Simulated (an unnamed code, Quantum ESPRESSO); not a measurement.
**H (I4/mmm): third-order response**

Wanted: vibrational spectra of H (I4/mmm) from linear and non-linear response.

Main program and level: Quantum ESPRESSO 8.0 development, patched; DFT LDA, scalar-relativistic, plane waves, PseudoDojo norm-conserving pseudopotentials.

Report form: the programs' logs are mostly left out.

### 1. Starting point

It takes space group I4/mmm (No. 139, tetragonal). Conventional cell: a = 3.383 Å, b = 3.383 Å, c = 4.117 Å, α = 90.00°, β = 90.00°, γ = 90.00°. Nearest to H lie 1 H at 0.74 Å.

Coordinates:

```cif
data_structure
_symmetry_space_group_name_H-M 'P 1'
_symmetry_Int_Tables_number 1
_cell_length_a 3.1559
_cell_length_b 3.1559
_cell_length_c 3.1559
_cell_angle_alpha 115.178
_cell_angle_beta 115.178
_cell_angle_gamma 98.576
_cell_volume 23.56
loop_
_atom_site_label
_atom_site_type_symbol
_atom_site_fract_x
_atom_site_fract_y
_atom_site_fract_z
_atom_site_occupancy
H1 H 0.90986 0.90986 0.00000 1
H2 H 0.09014 0.09014 0.00000 1
```

### 2. A first look

Before anything dear is run, a loose run with smearing shows whether this is a metal and how far the cell is from rest.

Input file probe.in:

```
&CONTROL
  calculation = 'scf'
  prefix      = 'x'
  outdir      = './tmp'
  pseudo_dir  = './pseudo'
  tprnfor     = .true.
  tstress     = .true.
  verbosity   = 'high'
/
&SYSTEM
  ibrav       = 0
  nat         = 2
  ntyp        = 1
  ecutwfc     = 74.0
  occupations = 'smearing'
  smearing    = 'gaussian'
  degauss     = 0.01
/
&ELECTRONS
  conv_thr         = 1.0d-07
  mixing_beta      = 0.7
  electron_maxstep = 100
/
ATOMIC_SPECIES
 H       1.0080  H.upf
CELL_PARAMETERS angstrom
    -1.691534470    1.691534470    2.058473990
     1.691534470   -1.691534470    2.058473990
     1.691534470    1.691534470   -2.058473990
ATOMIC_POSITIONS crystal
 H      0.909862290   0.909862290   0.000000000
 H      0.090137710   0.090137710   0.000000000
K_POINTS automatic
 8 8 8 0 0 0
```

Command:

```bash
$ OMP_NUM_THREADS=1 mpirun -n 4 pw.x -nk 4 -in probe.in > probe.out
```

Numbers from this step:

| Item | Value |
| --- | --- |
| volume per atom | 11.78 Å³ |
| pressure | 0.8333 GPa |
| gap on the k-mesh | 8.312 eV |

A gap of 8.3 eV opens on this mesh, so the crystal is taken as an insulator; the start stands at 0.83 GPa.

### 3. Relaxing the cell and atoms

The harmonic expansion starts where the forces on the atoms vanish, and stress shifts the frequencies, so cell and atoms are relaxed with tight thresholds.

Input file relax.in:

```
&CONTROL
  calculation   = 'vc-relax'
  prefix        = 'x'
  outdir        = './tmp'
  pseudo_dir    = './pseudo'
  tprnfor       = .true.
  tstress       = .true.
  forc_conv_thr = 2.0d-05
  etot_conv_thr = 1.0d-07
  nstep         = 40
/
&SYSTEM
  ibrav       = 0
  nat         = 2
  ntyp        = 1
  ecutwfc     = 74.0
  occupations = 'fixed'
  nbnd        = 3
/
&ELECTRONS
  conv_thr         = 1.0d-11
  mixing_beta      = 0.7
  electron_maxstep = 100
/
&IONS
/
&CELL
  press_conv_thr = 0.2
/
ATOMIC_SPECIES
 H       1.0080  H.upf
CELL_PARAMETERS angstrom
    -1.691534470    1.691534470    2.058473990
     1.691534470   -1.691534470    2.058473990
     1.691534470    1.691534470   -2.058473990
ATOMIC_POSITIONS crystal
 H      0.909862290   0.909862290   0.000000000
 H      0.090137710   0.090137710   0.000000000
K_POINTS automatic
 10 10 10 0 0 0
```

Command:

```bash
$ OMP_NUM_THREADS=1 mpirun -n 4 pw.x -nk 4 -in relax.in > relax.out
```

Relaxation path (22 of 32):

| step | energy less that of the first step (eV) | largest force (eV/Å) | pressure (GPa) | volume (Å³) |
| --- | --- | --- | --- | --- |
| 1 | 0.0000 | 0.9185 | 0.83 | 23.56 |
| 2 | -0.0078 | 0.4735 | -1.59 | 23.66 |
| 4 | -0.0127 | 0.0390 | -0.67 | 23.43 |
| 5 | -0.0134 | 0.0835 | -0.60 | 23.27 |
| 7 | -0.0157 | 0.1687 | -0.44 | 22.70 |
| 8 | -0.0178 | 0.2192 | -0.34 | 22.20 |
| 10 | -0.0250 | 0.3585 | -0.01 | 20.39 |
| 11 | -0.0305 | 0.4601 | 0.34 | 18.86 |
| 13 | -0.0381 | 0.5646 | 1.35 | 15.62 |
| 14 | -0.0409 | 0.3711 | 1.04 | 15.18 |
| 16 | -0.0432 | 0.0105 | 0.00 | 15.26 |
| 17 | -0.0432 | 0.0177 | -0.03 | 15.27 |
| 19 | -0.0433 | 0.0309 | -0.07 | 15.28 |
| 20 | -0.0433 | 0.0377 | -0.09 | 15.28 |
| 22 | -0.0434 | 0.0516 | -0.14 | 15.30 |
| 23 | -0.0436 | 0.0564 | -0.15 | 15.30 |
| 25 | -0.0438 | 0.0386 | -0.12 | 15.30 |
| 26 | -0.0438 | 0.0243 | -0.08 | 15.29 |
| 28 | -0.0438 | 0.0112 | -0.04 | 15.27 |
| 29 | -0.0438 | 0.0073 | -0.03 | 15.26 |
| 31 | -0.0438 | 0.0000 | 0.00 | 15.25 |
| 32 | -0.0435 | 0.0002 | -0.03 | 15.25 |

| cell as run | before | after | change |
| --- | --- | --- | --- |
| a (Å) | 3.156 | 2.770 | -12.2 % |
| b (Å) | 3.156 | 2.770 | -12.2 % |
| c (Å) | 3.156 | 2.770 | -12.2 % |
| α (°) | 115.18 | 119.00 | +3.3 % |
| β (°) | 115.18 | 119.00 | +3.3 % |
| γ (°) | 98.58 | 91.74 | -6.9 % |
| volume (Å³/atom) | 11.78 | 7.62 | -35.3 % |

The atoms that moved most (Å, as changes of fractional coordinates times the final cell):

| atom | dx | dy | dz | length |
| --- | --- | --- | --- | --- |
| H1 | 0.000 | 0.000 | -0.037 | 0.037 |
| H2 | 0.000 | 0.000 | 0.037 | 0.037 |

The relaxed structure:

```xyz
2
Lattice="-1.4059 1.4059 1.9287 1.4059 -1.4059 1.9287 1.4059 1.4059 -1.9287" Properties=species:S:1:pos:R:3 pbc="T T T"
H     0.0000    0.0000    3.4723
H     0.0000    0.0000    0.3850
```

The last row of the table of steps is pw.x's closing run on a basis chosen anew for the final cell, so its energy can jump.

Read from the output:

```
volume per atom   : 7.624 Å³
pressure          : -0.03 GPa
gap on the k-mesh : 7.184 eV
```

The volume changes by -35.3 % from the cell with which this run began.

### 4. Self-consistent run for the response

Perturbation theory inherits every error of the wavefunctions, so the threshold is set near the limit of the arithmetic. With a gap, occupations are fixed, which also allows the response to an electric field.

Input file scf.in:

```
&CONTROL
  calculation = 'scf'
  prefix      = 'x'
  outdir      = './tmp'
  pseudo_dir  = './pseudo'
  tprnfor     = .true.
  tstress     = .true.
/
&SYSTEM
  ibrav       = 0
  nat         = 2
  ntyp        = 1
  ecutwfc     = 74.0
  occupations = 'fixed'
  nbnd        = 3
/
&ELECTRONS
  conv_thr         = 1.0d-12
  mixing_beta      = 0.7
  electron_maxstep = 100
/
ATOMIC_SPECIES
 H       1.0080  H.upf
CELL_PARAMETERS angstrom
    -1.405886566    1.405886566    1.928668408
     1.405886566   -1.405886566    1.928668408
     1.405886566    1.405886566   -1.928668408
ATOMIC_POSITIONS crystal
 H      0.900180838   0.900180838   0.000000000
 H      0.099819162   0.099819162   0.000000000
K_POINTS automatic
 12 12 12 0 0 0
```

Command:

```bash
$ OMP_NUM_THREADS=1 mpirun -n 4 pw.x -nk 4 -in scf.in > scf.out
```

The cell stands at -0.03 GPa, close enough for phonons.

### 5. Zone-centre response

At q = 0 one unit cell holds all displacements; symmetry groups them into irreducible representations that are solved one by one. The response to a field gives ε∞ and the Born charges, which polar modes need. Third-order response adds the Raman tensors.

Input file ph.in:

```
phonons
&INPUTPH
  prefix = 'x'
  outdir = './tmp'
  fildyn = 'g.dyn'
  tr2_ph = 1.0d-18
  epsil  = .true.
  lraman = .true.
  elop   = .true.
/
0.000000000000 0.000000000000 0.000000000000
```

Command:

```bash
$ OMP_NUM_THREADS=1 mpirun -n 4 ph.x -nk 4 -in ph.in > ph.out
```

Read from the output:

```yaml
miss_of_the_charge_sum_rule: 4.00e-5 e
largest_acoustic_frequency_at_the_zone_centre_before_the_sum_rule: -0.76 cm⁻¹
highest_optical_zone_centre_mode_no_lo_to_term: 4072 cm⁻¹
lowest_optical_zone_centre_mode: 215.1 cm⁻¹
mean_high_frequency_dielectric_constant: 2.015
```

The Born charge (rows field, columns displacement), before the sum rule vanishes on all sites.

High-frequency dielectric tensor:

```
1.88 0.00 0.00
0.00 1.88 0.00
0.00 0.00 2.29
```

The acoustic modes at Γ come out as far as 0.8 cm⁻¹ from zero, where they should vanish, a small numerical error; the Born charges miss their sum rule by 4.0e-5 e, which is good.

### 6. Modes with the sum rule

A rigid shift of the crystal must cost nothing, but grids and finite bases break this; the acoustic sum rule is imposed before the matrix is diagonalised again.

Input file dynmat.in:

```
&INPUT
  fildyn = 'g.dyn'
  asr    = 'crystal'
  fileig = 'dynmat.eig'
  lperm  = .true.
/
```

Command:

```bash
$ dynmat.x -in dynmat.in > dynmat.out
```

Unit eigenvectors of the mass-weighted matrix after the sum rule; no LO-TO term. Modes at Γ:

| mode | frequency (cm⁻¹) | symmetry |
| --- | --- | --- |
| 1 | 0.0 | acoustic |
| 2 | 0.0 | acoustic |
| 3 | 0.0 | acoustic |
| 4 | 215.1 | Eg |
| 5 | 215.1 | Eg |
| 6 | 4071.8 | A1g |

Displacements in mode 4 (215.1 cm⁻¹), the largest set to 1:
```
H1   0.65  1.00  0.00
H2  -0.65 -1.00  0.00
```

Displacements in mode 6 (4071.8 cm⁻¹), the largest set to 1:
```
H1   0.00  0.00  1.00
H2   0.00  0.00 -1.00
```

Degenerate modes summed. Raman lines, with heights relative to the strongest:

| position (cm⁻¹) | lines merged | label | Raman activity, relative |
| --- | --- | --- | --- |
| 215 | 2 | Eg | 10 |
| 4072 | 1 | A1g | 100 |

The rule moves no optical mode by more than 0.1 cm⁻¹.

### 7. Sum rules set otherwise: a sum rule for molecules or wires on a crystal

This rule also removes rotations, which suits wires and not a crystal; it is tried to see the harm.

Input file dynmat.in:

```
&INPUT
  fildyn = 'g.dyn'
  asr    = 'one-dim'
  fileig = 'dynmat.eig'
  lperm  = .true.
/
```

Command:

```bash
$ dynmat.x -in dynmat.in > dynmat.out
```

The run ended normally, but on settings that are not sound.

The fault: a sum rule for molecules or wires on a crystal; here no optical mode moves by more than 0.1 cm⁻¹.

Zone-centre frequencies as printed; negative means imaginary. Modes:

| mode | frequency (cm⁻¹) |
| --- | --- |
| 1 | 0 |
| 2 | 0 |
| 3 | 0 |
| 4 | 215.1 |
| 5 | 215.1 |
| 6 | 4072 |

### 8. The same in the unnamed code

A second program on the same cell, potentials, cutoff and meshes tests the implementation of the phonon response, not its convergence. Its field response is summed in its own way. Its k mesh is centred on Γ.

This step: DFT LDA, scalar-relativistic, plane waves, PseudoDojo norm-conserving pseudopotentials (unnamed code).

Input file input.yaml:

```yaml
crystal:
  lattice:
    - [-1.405886566, 1.405886566, 1.928668408]
    - [1.405886566, -1.405886566, 1.928668408]
    - [1.405886566, 1.405886566, -1.928668408]
  atoms:
    - { symbol: H, position: [0.9001808384, 0.9001808384, 0.0] }
    - { symbol: H, position: [0.0998191616, 0.0998191616, 0.0] }
kpoints:
  mp_grid: { grid: [12, 12, 12] }
hamiltonian:
  xc: lda
  pseudopotentials: { kind: nc, accuracy: standard }
scf:
  occupations: { method: fixed }
output:
  eigenvalues: true
basis:
  ecutwfc: 1006.821
phonons:
  method: dfpt
  dielectric: true
  rigid_motions: translations
  raman: true
```

Command:

```bash
$ dft run input.yaml --threads 4 --pin off --max-ram 8192MiB --backend cpu --events-out ev --progress --plain --runs-dir out
```

The job ended after 41 s (4 threads; peak memory 0.54 GiB).

Numbers from this step:

```
sum-rule residual before enforcement : 1.49e-5 eV/Å²
miss of the charge sum rule          : 2.07e-6 e
```

Activity x (w_L - w)^4 (n + 1)/w, 532 nm, 300 K. Raman lines, with heights relative to the strongest:

| position (cm⁻¹) | label | Stokes intensity, strongest 100 |
| --- | --- | --- |
| 215 | Eg | 100 |
| 4072 | A1g | 13 |

### 9. Side by side: QE PseudoDojo and the unnamed code, PseudoDojo

Worked out from the results:

- root-mean-square difference: 0.03 cm⁻¹
- largest difference: 0.03 cm⁻¹

Frequencies side by side, by row:

| q (reciprocal lattice) | mode | QE PseudoDojo (cm⁻¹) | unnamed code, PseudoDojo (cm⁻¹) |
| --- | --- | --- | --- |
| 0 0 0 | 1 | 0 | 0 |
| 0 0 0 | 2 | 0 | 0 |
| 0 0 0 | 3 | 0 | 0 |
| 0 0 0 | 4 | 215.1 | 215.1 |
| 0 0 0 | 5 | 215.1 | 215.1 |
| 0 0 0 | 6 | 4072 | 4072 |

The two runs side by side. Further quantities:

| quantity | QE PseudoDojo | unnamed code, PseudoDojo |
| --- | --- | --- |
| mean ε∞ | 2.015 | 2.015 |
| largest Born charge in size (e; the first before, the second after the charge sum rule) | 0 | 0 |
| summed IR intensity ((D/Å)²/amu) | 0 | 0 |
| summed Raman activity (Å⁴/amu) | 828.5 | 828.5 |

At the zone centre the largest difference (acoustic modes at Γ apart) is 7.4e-4 % of the highest mode.

### 10. Outcome

```json
{
  "space group after relaxation": "I4/mmm",
  "volume per atom": "7.62 Å³",
  "gap on the k-mesh": "7.18 eV",
  "highest optical zone-centre mode (no LO-TO term)": "4072 cm⁻¹",
  "lowest optical zone-centre mode": "215.1 cm⁻¹",
  "mean high-frequency dielectric constant": "2.01",
  "imaginary optical modes at the zone centre (no q mesh in this session)": "none",
  "largest difference from the unnamed code, PseudoDojo": "0.03 cm⁻¹"
}
```

In words: The largest Raman activity of H (I4/mmm) lies at 4072 cm⁻¹. At the LDA level the optical modes of H (I4/mmm) at the zone centre run from 215 to 4072 cm⁻¹. QE PseudoDojo and the unnamed code, PseudoDojo agree to 0.03 cm⁻¹ (7.4e-4 % of the highest mode compared) on all solved modes but the acoustic ones at Γ. These are harmonic frequencies at zero temperature: anharmonic shifts and linewidths and thermal expansion are left out. The build is a development version in which the Raman tensors of release 7.5 are mended; dynmat.x leaves out the electro-optic term of LO lines. The structure comes from a database and need not be the phase that is stable at ambient conditions.

[Host names and launcher messages were left out of these logs when they were recorded.]

[Logs are printed without paths, hosts, clocks, repeated set-up lines and the standing remarks that a program may print on its own settings, such as how far it seeks lower states.]

[Hosts, paths, dates, database ids (printed as entryN), source tags and the programs' standing remarks are cut or masked in the printed files.]
